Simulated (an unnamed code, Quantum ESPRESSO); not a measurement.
## AgCl (Chlorargyrite): what goes wrong in a phonon run

Wanted: the program's answer to mistakes in the inputs for AgCl (Chlorargyrite).

Method: DFT PBE, scalar-relativistic, plane waves, PseudoDojo norm-conserving pseudopotentials, in Quantum ESPRESSO 7.5.

Most raw output is cut from this account.

The database entry behind the starting cell differs from later determinations by our own check (an axis about 1.4 % short against later determinations), so it need not match the best structure at ambient conditions.

### Step 1. Set-up

Symmetry: Fm-3m, No. 225, cubic system. The conventional cell has a = 5.600 Å, b = 5.600 Å, c = 5.600 Å, α = 90.00°, β = 90.00°, γ = 90.00°. Nearest to Ag lie 6 Cl at 2.80 Å. Cl has 6 Ag at 2.80 Å nearest. Farther neighbours and most contacts between anions are not listed.

### Step 2. Ground state

Perturbation theory inherits every error of the wavefunctions, so the threshold is set near the limit of the arithmetic. With a gap, occupations are fixed, which also allows the response to an electric field.

Input file scf.in:

```
&control
   calculation = 'scf'
   prefix = 'x'
   outdir = './tmp'
   pseudo_dir = './pseudo'
   tprnfor = .true.
   tstress = .true.
/
&system
   ibrav = 0
   nat = 2
   ntyp = 2
   ecutwfc = 82.0
   occupations = 'fixed'
   nbnd = 15
/
&electrons
   conv_thr = 1.0d-12
   mixing_beta = 0.7
   electron_maxstep = 100
/
ATOMIC_SPECIES
 Ag    107.8682  Ag.upf
 Cl     35.4500  Cl.upf
CELL_PARAMETERS angstrom
    -2.799953750    0.000000000    2.799953750
     0.000000000    2.799953750    2.799953750
    -2.799953750    2.799953750    0.000000000
ATOMIC_POSITIONS crystal
 Ag     0.000000000   0.000000000   0.000000000
 Cl     0.500000000   0.500000000   0.500000000
K_POINTS automatic
 8 8 8 0 0 0
```

On the command line:

```bash
> OMP_NUM_THREADS=1 mpirun -n 4 pw.x -nk 4 -in scf.in > scf.out
```

The job ended after 11 s (4 MPI ranks of Arm Neoverse V1, shared host).

This step gave:

```
volume per atom   : 21.95 Å³
pressure          : 0.1720 GPa
gap on the k-mesh : 0.9218 eV
```

The cell stands at 0.17 GPa, close enough for phonons.

### Step 3. Linear response at Γ

At q = 0 one unit cell holds all displacements; symmetry groups them into irreducible representations that are solved one by one. The response to a field gives ε∞ and the Born charges, which polar modes need.

Input file ph.in:

```
phonons
&inputph
   prefix = 'x'
   outdir = './tmp'
   fildyn = 'g.dyn'
   tr2_ph = 1.0d-18
   epsil = .true.
/
0.000000000 0.000000000 0.000000000
```

On the command line:

```bash
> OMP_NUM_THREADS=1 mpirun -n 4 ph.x -nk 4 -in ph.in > ph.out
```

Run time: 5.1 min. Hardware: 4 MPI ranks.

This step gave:

```yaml
miss_of_the_charge_sum_rule: 0.001770 e
largest_acoustic_frequency_at_the_zone_centre_before_the_sum_rule: 2.21 cm⁻¹
highest_optical_zone_centre_mode_no_lo_to_term: 95.28 cm⁻¹
lowest_optical_zone_centre_mode: 95.28 cm⁻¹
mean_high_frequency_dielectric_constant: 5.002
largest_born_charge_in_size_third_of_the_trace: 1.456 e
```

Born charge (rows field, columns displacement), before the sum rule (e), principal values of the symmetric part by kind of site:

| atom | atoms with these values | low | middle | high | mean |
| --- | --- | --- | --- | --- | --- |
| Ag1 | 1 | 1.45 | 1.45 | 1.45 | 1.45 |
| Cl2 | 1 | -1.46 | -1.46 | -1.46 | -1.46 |

In full for Ag1:

```
1.45 0.00 0.00
0.00 1.45 0.00
0.00 0.00 1.45
```

High-frequency dielectric tensor:

```
5.00 0.00 0.00
0.00 5.00 0.00
0.00 0.00 5.00
```

The acoustic modes at Γ come out as far as 2.2 cm⁻¹ from zero, where they should vanish, a small numerical error; the Born charges miss their sum rule by 0.0018 e, which is good.

### Step 4. Ground state: a wide smearing on an insulator

scf.in, as its differences from that of step 2:

```diff
@@ -13,9 +13,10 @@
    ecutwfc = 82.0
-   occupations = 'fixed'
-   nbnd = 15
+   occupations = 'smearing'
+   smearing = 'gaussian'
+   degauss = 0.1
 /
 &electrons
-   conv_thr = 1.0d-12
+   conv_thr = 1.0d-10
    mixing_beta = 0.7
-   electron_maxstep = 100
+   electron_maxstep = 60
 /
```

On the command line:

```bash
> OMP_NUM_THREADS=1 mpirun -n 4 pw.x -nk 4 -in scf.in > scf.out
```

It took 10 s on 4 MPI ranks.

The program raised no error, yet the settings are not those of a careful run.

The fault: a wide smearing on an insulator; the pressure is 0.387 GPa against 0.1720 GPa in the sound run.

A width near the gap moves electrons across it and turns the insulator into a poor metal; fixed occupations are right.

### Step 5. Summary of results

| Item | Value |
| --- | --- |
| A wide smearing on an insulator (pw.x) | ran to the end; the pressure is 0.387 GPa against 0.1720 GPa in the sound run |

In words: It runs on without an error for a wide smearing on an insulator; there the results, not the exit status, have to be read.

[Host names and launcher messages were left out of these logs when they were recorded.]

[Logs are printed without paths, hosts, clocks, repeated set-up lines and the standing remarks that a program may print on its own settings, such as how far it seeks lower states.]

[Hosts, paths, dates, database ids (printed as entryN), source tags and the programs' standing remarks are cut or masked in the printed files.]
